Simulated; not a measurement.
# The substitutional impurity Ta_Mg in MgF2 (P4_2/mnm) at charge −1, part 2 of 2

Aim: the structure, spin and electronic states of Ta_Mg in MgF2 (P4_2/mnm) with charge −1. The model is a cell of 72 host atoms with 1 Mg taken out and 1 Ta put in.

Plane-wave PAW DFT, PBEsol; relaxation and single points of a defect supercell at fixed charge in a uniform background.

So far: The structure; Relaxation, PBEsol.

## Step 2: Relaxation, PBEsol (continued)

Level of this step: plane-wave PAW DFT, PBEsol; relaxation of all atoms of a defect supercell at fixed charge in a uniform background; PAW set soft_1.

Relaxation path:

```
step  energy less that of the first step (eV)  largest force component (eV/Å)
   1                                   0.0000                          2.5175
   2                                  -1.1640                          1.0869
   3                                  -1.9711                          0.5330
   4                                  -2.3303                          0.3565
   5                                  -2.4170                          0.2717
   6                                  -2.4596                          0.1937
   7                                  -2.4969                          0.2907
   8                                  -2.4184                          1.0758
   9                                  -2.5620                          0.0851
  10                                  -2.5712                          0.3119
  11                                  -2.5772                          0.0917
  12                                  -2.5824                          0.1528
  13                                  -2.5940                          0.0944
  14                                  -2.5294                          0.3750
  15                                  -2.5999                          0.0790
  16                                  -2.6114                          0.0737
  17                                  -2.6063                          0.1211
  18                                  -2.6141                          0.0283
  19                                  -2.6143                          0.0331
  20                                  -2.6136                          0.0586
  21                                  -2.6146                          0.0065
```

Relaxation steps 8, 14, 17, 20 were tried and not accepted.

The atoms that moved most (Å, from the sites as typed, ahead of the random displacement, the mean shift of all atoms taken out):

```
atom      dx      dy      dz  length
 F28   0.573   0.549  -0.237   0.828
 F15   0.175  -0.182   0.393   0.467
 Mg7   0.185   0.290   0.000   0.344
 F48   0.242   0.162  -0.125   0.317
 F35  -0.257   0.159   0.078   0.312
Ta68  -0.230   0.047  -0.152   0.279
  F9   0.082  -0.077  -0.231   0.257
 F34  -0.163  -0.104   0.167   0.255
```

The largest force component ends at 0.0065 eV/Å, within the tolerance of 0.02 eV/Å. The energy fell by 2.61 eV, counted from the randomly displaced start.

Neighbours of Ta68 at the end:

```
atom  distance (Å)
 F15         1.996
 F71         2.124
 F28         2.150
 F34         2.172
 F48         2.194
 F54         2.323
Mg62         2.924
 Mg7         3.138
Mg25         3.175
```

## Step 3: Levels and charges at this geometry

Defect states can disperse in a cell of this size, so the energy is taken again at a 2×2×2 shifted mesh, on the relaxed structure. This run also reports how far each state near the gap is spread.

The sampling is now a 2×2×2 shifted mesh.

qm1.point/input.yaml

```yaml
crystal:
  checkpoint: "../qm1.relax_smeared.run"
  host: checkpoint
total_charge: -1
basis:
  ecutwfc: 420
  xc_grid: 2
hamiltonian:
  xc: pbesol
  pseudopotentials: { kind: paw, paw: { folder: soft_1 }, xc_functional: pbe }
kpoints:
  mp_grid: { grid: [2, 2, 2], shift: [0.5, 0.5, 0.5] }
scf:
  occupations: { method: fermi_dirac, width: 0.01 }
  max_iter: 60
output:
  forces: true
  eigenvalues: true
  charged_corrections:
    epsilon: [2.03, 2.03, 2.06]
    static_epsilon: [5.73, 5.73, 4.84]
    defect_position: [0.5, 0.5, 0.666667]
  eigenstates: { localisation: true }
  populations: true
  band_densities: [{ bands: [v1, v1] }, { bands: [c1, c1] }]
  write_density: true
  write_potential: true
  volumetric_format: npy
checkpoint:
  read: "../qm1.relax_smeared.run"
  write: "../qm1.point.run"
  compress: false
  write_wavefunctions: false
  write_every: 100000
```

The run is started by

```console
> dft run input.yaml --threads 4 --pin off --max-ram 15073MiB --backend cpu --events-out ev --progress --plain --runs-dir out
```

Numbers of over 12 decimals in the logs are rounded to 6 here.

The program printed:

```text
[...]
crystal.checkpoint: the structure is that of <dir>, a `relax` run, at its step 21: its result, under pbesol at a charge of -1 e; 72 atoms read, 0 with a starting moment; crystal.structure_sha256 for this input is
[...]
Crystal: 72 atoms, lattice volume = 791.292 Å³
Basis set: ecut = 420 eV, 15483 PW (Γ), exchange–correlation on 128×128×128 points (8 copies of the dense FFT grid, shifted against one another)
Bands: 362, of which v1, the nominal top of the filled ones, is band 290 counted from 1 (289 counted from 0)
Symmetry: 1 space group operations
[...]
k-points: 4 of 8 (time reversal used)
[...]
Stability of the state it starts from, as read at its close in the unpolarized treatment: not read negative (Ritz values of 1 − χ₀K, real part plus size of imaginary part, from 1.0 to 1.3, by its mixing steps under no symmetry)
[...]
iter 1 solved again at ethr=4.69e-8 eV; its pass at ethr=3.10e-3 eV (dr2=2.72e-4 eV) is discarded
[...]
SCF iter   6: F=-92308.681209 eV  HF=-92308.681209 eV  |F-HF|=1.31e-8  |Δ(HF+E_count)|=   1.44e-9  Δρ=2.50e-6  dr2=4.28e-8  ethr=1.72e-11  ⟨swp⟩=10.8  Hψ=9635  notcnv=0
SCF 1 converged in 6 iterations: F = -92308.681209 eV  dr2 = 4.28e-8
[...]
SCF converged after 6 iterations
Free energy (F): -92308.681209 eV
[...]
Internal energy: -92308.681180 eV  (E = F + TS)
E sigma→0 (E₀):  -92308.681195 eV
Entropy (-TS):   -0.000029 eV (-0.000 meV/atom)
Fermi energy:    9.265097 eV
[...]
--- Forces (eV/Å), atoms counted from 1 ---
  atom   1  Mg     0.00118798     0.00139488    -0.00113526
  atom   2  Mg     0.00027522     0.00018280     0.00038546
  [... 4 atoms left out ...]
  atom   7  Mg    -0.00465728    -0.00165864    -0.00097901
  [... 7 atoms left out ...]
  atom  15  F      0.00929293     0.00416634    -0.00324158
  [... 12 atoms left out ...]
  atom  28  F      0.00237984    -0.00124111     0.00011217
  [... 5 atoms left out ...]
  atom  34  F     -0.00799483     0.01081028     0.00525448
  [... 13 atoms left out ...]
  atom  48  F     -0.00051944     0.00156486     0.00097109
  [... 5 atoms left out ...]
  atom  54  F      0.00520828    -0.00313751    -0.00128197
  [... 1 atom left out ...]
  atom  56  Mg    -0.00149187     0.00376646    -0.00492166
  [... 5 atoms left out ...]
  atom  62  Mg     0.00048528     0.00250816     0.00132129
  [... 5 atoms left out ...]
  atom  68  Ta    -0.01314090    -0.00539451    -0.00812474
  [... 2 atoms left out ...]
  atom  71  F      0.00397094     0.00261093     0.00119657
  [... 1 atom left out ...]
  max |Σ_I F_I| component: 7.54e-5 eV/Å
[...]
F Makov-Payne    = n/a  (the rows are of the electrons' constant alone; dft place-levels tells what screens the charge)
[...]
--- Band table (eV) ---
[...]
[... further k-points left out ...]
--- Löwdin populations: 72 sites ---
  site symbol       q [e]
     0     Mg      8.3508
     1     Mg      8.3473
  [... 4 atoms left out ...]
     6     Mg      8.4923
  [... 7 atoms left out ...]
    14      F      7.5627
  [... 12 atoms left out ...]
    27      F      7.6205
  [... 5 atoms left out ...]
    33      F      7.6467
  [... 13 atoms left out ...]
    47      F      7.6514
  [... 5 atoms left out ...]
    53      F      7.7004
  [... 1 atom left out ...]
    55     Mg      8.3574
  [... 5 atoms left out ...]
    61     Mg      8.4197
  [... 5 atoms left out ...]
    67     Ta     12.4320
  [... 2 atoms left out ...]
    70      F      7.6347
  [... 1 atom left out ...]
  spilling = 0.004594 (of n_electrons = 580.000000)
--- Band densities, each state counted as filled ---
  window                                       electrons  max residual (eV)  cut levels
  bands: [v1, v1]                               2.000000             1.2e-9           0
  bands: [c1, c1]                               2.000000             2.6e-5           0
```

Wall time 98 s (4 threads of Intel Xeon Platinum 8259CL at 2.50GHz (Skylake/Cascade Lake), shared host); peak memory 5 GiB; 6 min of CPU time.

Under PBEsol at a 2×2×2 shifted mesh the largest force component on this structure is 0.01 eV/Å.

States next to the filling edge at the first k-point, on the run's own zero (eigenstates.tsv). The participation number counts the atoms that a state is spread over, of 72; bands count from 0.

```
spin  band  energy (eV)  occupation  participation  largest share on  share
both   284        2.256        2.00           18.5               F30   0.16
both   285        2.288        2.00            9.6               F27   0.27
both   286        2.389        2.00            6.8               F65   0.34
both   287        2.453        2.00           16.0               F65   0.15
both   288        8.424        2.00            5.9              Ta68   0.38
both   289        9.168        2.00            2.5              Ta68   0.62
both   290        9.361        0.00            2.2              Ta68   0.67
both   291       10.102        0.00           41.9              Ta68   0.11
both   292       10.990        0.00           20.8              Ta68   0.18
both   293       11.165        0.00           10.2              Ta68   0.29
both   294       11.243        0.00            6.5              Ta68   0.37
```

Under PBEsol at the first k-point of a 2×2×2 shifted mesh, the highest filled state is spread over 3 of 72 atoms, and the lowest empty one, 0.19 eV above it, is spread over 2 of 72 atoms.

Valence electrons by atom (Löwdin), nearest atoms first, with the excess over far atoms of the same element, which can also hold differences between inequivalent host sites (the log counts sites from 0):

```
atom  distance from the centre (Å)  electrons  excess
Ta68                          0.28     12.432       -
 F71                          1.98      7.635  -0.144
 F15                          2.05      7.563  -0.216
 F54                          2.08      7.700  -0.078
 F48                          2.16      7.651  -0.127
 F34                          2.16      7.647  -0.132
 F28                          2.32      7.621  -0.158
Mg62                          3.07      8.420   0.069
```

Smooth density of the highest filled band in the ab plane at fractional z = 0.667, through the centre, with atoms of Mg and F and Ta within 0.45 Å of it.

Ten steps, logarithmic in the rise over the least value, from '0' (0.00 Å⁻³) to '9' (0.46 Å⁻³), each cell a mean:
```
00000000000000000000000000
00000000110000000000000000
00000000120000000000000000
00000000341000000000000000
00000000231000000000000000
00000000111100000000000000
00101012333321000000000000
01244013455531001100000000
00034024567751001100000000
00000024679963310000000000
00000124689977511000000000
00000123578777653210000000
00000012333369985310000000
00000000000169975310000000
00000000000157764210000000
00000000121024443100000000
00000000121012221000000000
00000000000000000000000000
00000000000000000000000000
00000000000000001100000000
00000000000000000000000000
00000000000000000000000000
00000000000000000000000000
00000000000000000000000000
```
Columns run along a (9.3 Å), rows up along b (9.3 Å). Atoms in or near the plane, at fractional coordinates: Mg at (0.01, 0.00), F at (0.37, 0.33), F at (0.15, 0.16), Mg at (0.00, 0.50), F at (0.34, 0.86), F at (0.12, 0.67), Mg at (0.50, 0.00), F at (0.85, 0.35), F at (0.65, 0.15), Ta at (0.48, 0.50), F at (0.85, 0.85), F at (0.65, 0.65).

Smooth density of the lowest empty band in the ab plane at fractional z = 0.667, through the centre, with atoms of Mg and F and Ta within 0.45 Å of it.

Ten steps, logarithmic in the rise over the least value, from '0' (0.00 × 1e-1 Å⁻³) to '9' (7.55 × 1e-1 Å⁻³), each cell a mean:
```
00000000000000000000000000
00000000000000000000000000
00000000100000000000000000
00000000021000000000000000
00000000000000000000000000
00000000000111000100000000
00000000001232102310000000
00011000013454205410000000
00022000014777402531000000
00000011114898411320000000
00000123455797553100000000
00000123578767874200000000
00000123578776653100000000
00000012344588411000000000
00000000000577520000000000
00000000113244320000000000
00000000035112210000000000
00000000022100000000000000
00000000000000000000000000
00000000000000000000000000
00000000000000000000000000
00000000000000000000000000
00000000000000000000000000
00000000000000000000000000
```
Columns run along a (9.3 Å), rows up along b (9.3 Å). Atoms in or near the plane, at fractional coordinates: Mg at (0.01, 0.00), F at (0.37, 0.33), F at (0.15, 0.16), Mg at (0.00, 0.50), F at (0.34, 0.86), F at (0.12, 0.67), Mg at (0.50, 0.00), F at (0.85, 0.35), F at (0.65, 0.15), Ta at (0.48, 0.50), F at (0.85, 0.85), F at (0.65, 0.65).

Valence density in the ab plane at fractional z = 0.667, through the centre, with atoms of Mg and F and Ta within 0.45 Å of it. It is the smooth field of the valence electrons, not physical close to the nuclei.

Ten steps, logarithmic in the rise over the least value, from '_' (0 e/Å³) to '@' (23 e/Å³), each cell a mean:
```
@@##::__________......--##%%++__________________::##
==::__________::--==--..::::..__________..----::..::
____________..==####++::______________..--**##++::..
____________..==##%%**::______________..==##%%**--__
____________..--++**==..______________..--****++::__
____::::::..__..::::..__________......__..::--::____
__::++**++::..________________::====--..____________
..--##%%##--..______________..==####++::____________
..--**##**--..____..........::==##%%**::____________
..::--==--..____....::--==--::--++++==..____________
##==......______..::==++****==::::::..__________::**
@@##..____________..==******++::..______________==@@
%%**..____________..--******++::____________....--%%
==..____________..::::======--..________..----::..--
______________..--====--::....________..--**##++::..
______________::==****--..____________..==##%%**--..
______________::==**++--..____________..--****++::__
______......__..::----..________..........::--::..__
____::==++--..____..__________::==++--..____________
__..==##%%**--______________..==####++::____________
__..==##%%**--______________..==##%%**::____________
....::==++--..__________......--++++--..____________
**==........__________::**##==........__________..==
@@##::________________++@@@@##..________________--%%
```
Columns run along a (9.3 Å), rows up along b (9.3 Å). Atoms in or near the plane, at fractional coordinates: Mg at (0.01, 0.00), F at (0.37, 0.33), F at (0.15, 0.16), Mg at (0.00, 0.50), F at (0.34, 0.86), F at (0.12, 0.67), Mg at (0.50, 0.00), F at (0.85, 0.35), F at (0.65, 0.15), Ta at (0.48, 0.50), F at (0.85, 0.85), F at (0.65, 0.65).

From the caveats of place-levels on the PBEsol run of this state at a 2×2×2 shifted mesh, each cut to its opening words:

- charge −1: its displacements don't fall off away from the defect: farther atoms stand 0.054 Å off the host's places

## Step 4: Results

| Property | Result |
| --- | --- |
| charge | −1 |
| total moment | none, the run has no spin polarisation |
| energy over the lowest state of this charge, uncorrected | 0.35 eV |
| energy gained in the first finished relaxation of this state as set up | 2.61 eV, from the randomly displaced start |
| largest displacement from the ideal sites | 0.83 Å |
| neighbours of Ta68 | F 2.00, F 2.12, F 2.15, F 2.17, F 2.19, F 2.32 Å |
| move of Ta68 off its site | 0.28 Å |
| highest filled state at the first k-point | spread over 3 of 72 atoms |
| lowest empty state at the first k-point | 0.19 eV above it, spread over 2 of 72 atoms |

In words: At charge −1 the cell relaxes by 2.61 eV from its start (a figure that depends in part on that start) in its first finished relaxation; after the last one (PBEsol) atoms stand up to 0.83 Å from the ideal sites; at the first k-point the highest filled state is spread over 3 of 72 atoms and the lowest empty one lies 0.19 eV above it. place-levels (PBEsol) holds charge −1 at 2 μB (lowest) and 0 μB (0.32 eV over the lowest), and puts (0/−1) at 7.23 eV (with band filling) above the valence top, with a gap of 6.89 eV. Another run of this charge, with another spin or start, lies 0.35 eV lower under PBEsol at a 2×2×2 shifted mesh, so this is not the ground state. The energy fell by 2.615 eV from the randomly displaced start; against the sites as typed, F28 ends farthest off, by 0.83 Å, once the mean shift is taken out. Fixed occupations did not converge here, and a width of 0.01 eV did. What this leaves open: PBEsol makes the gap too small and tends to spread out bound carriers; spin–orbit coupling, which can matter with heavy atoms, is left out.

[Logs are printed without paths, hosts, clocks, repeated set-up lines and the standing remarks that a program may print on its own settings, such as how far it seeks lower states.]

[Hosts, paths, dates, database ids (printed as entryN), source tags and the programs' standing remarks are cut or masked in the printed files.]

[A defect's name tells the site on which it was built; relaxed atoms can leave that site.]

[For some hosts the program warned that the k-mesh of the response run may be too coarse for force constants and the static dielectric constant; such warnings are not shown here.]
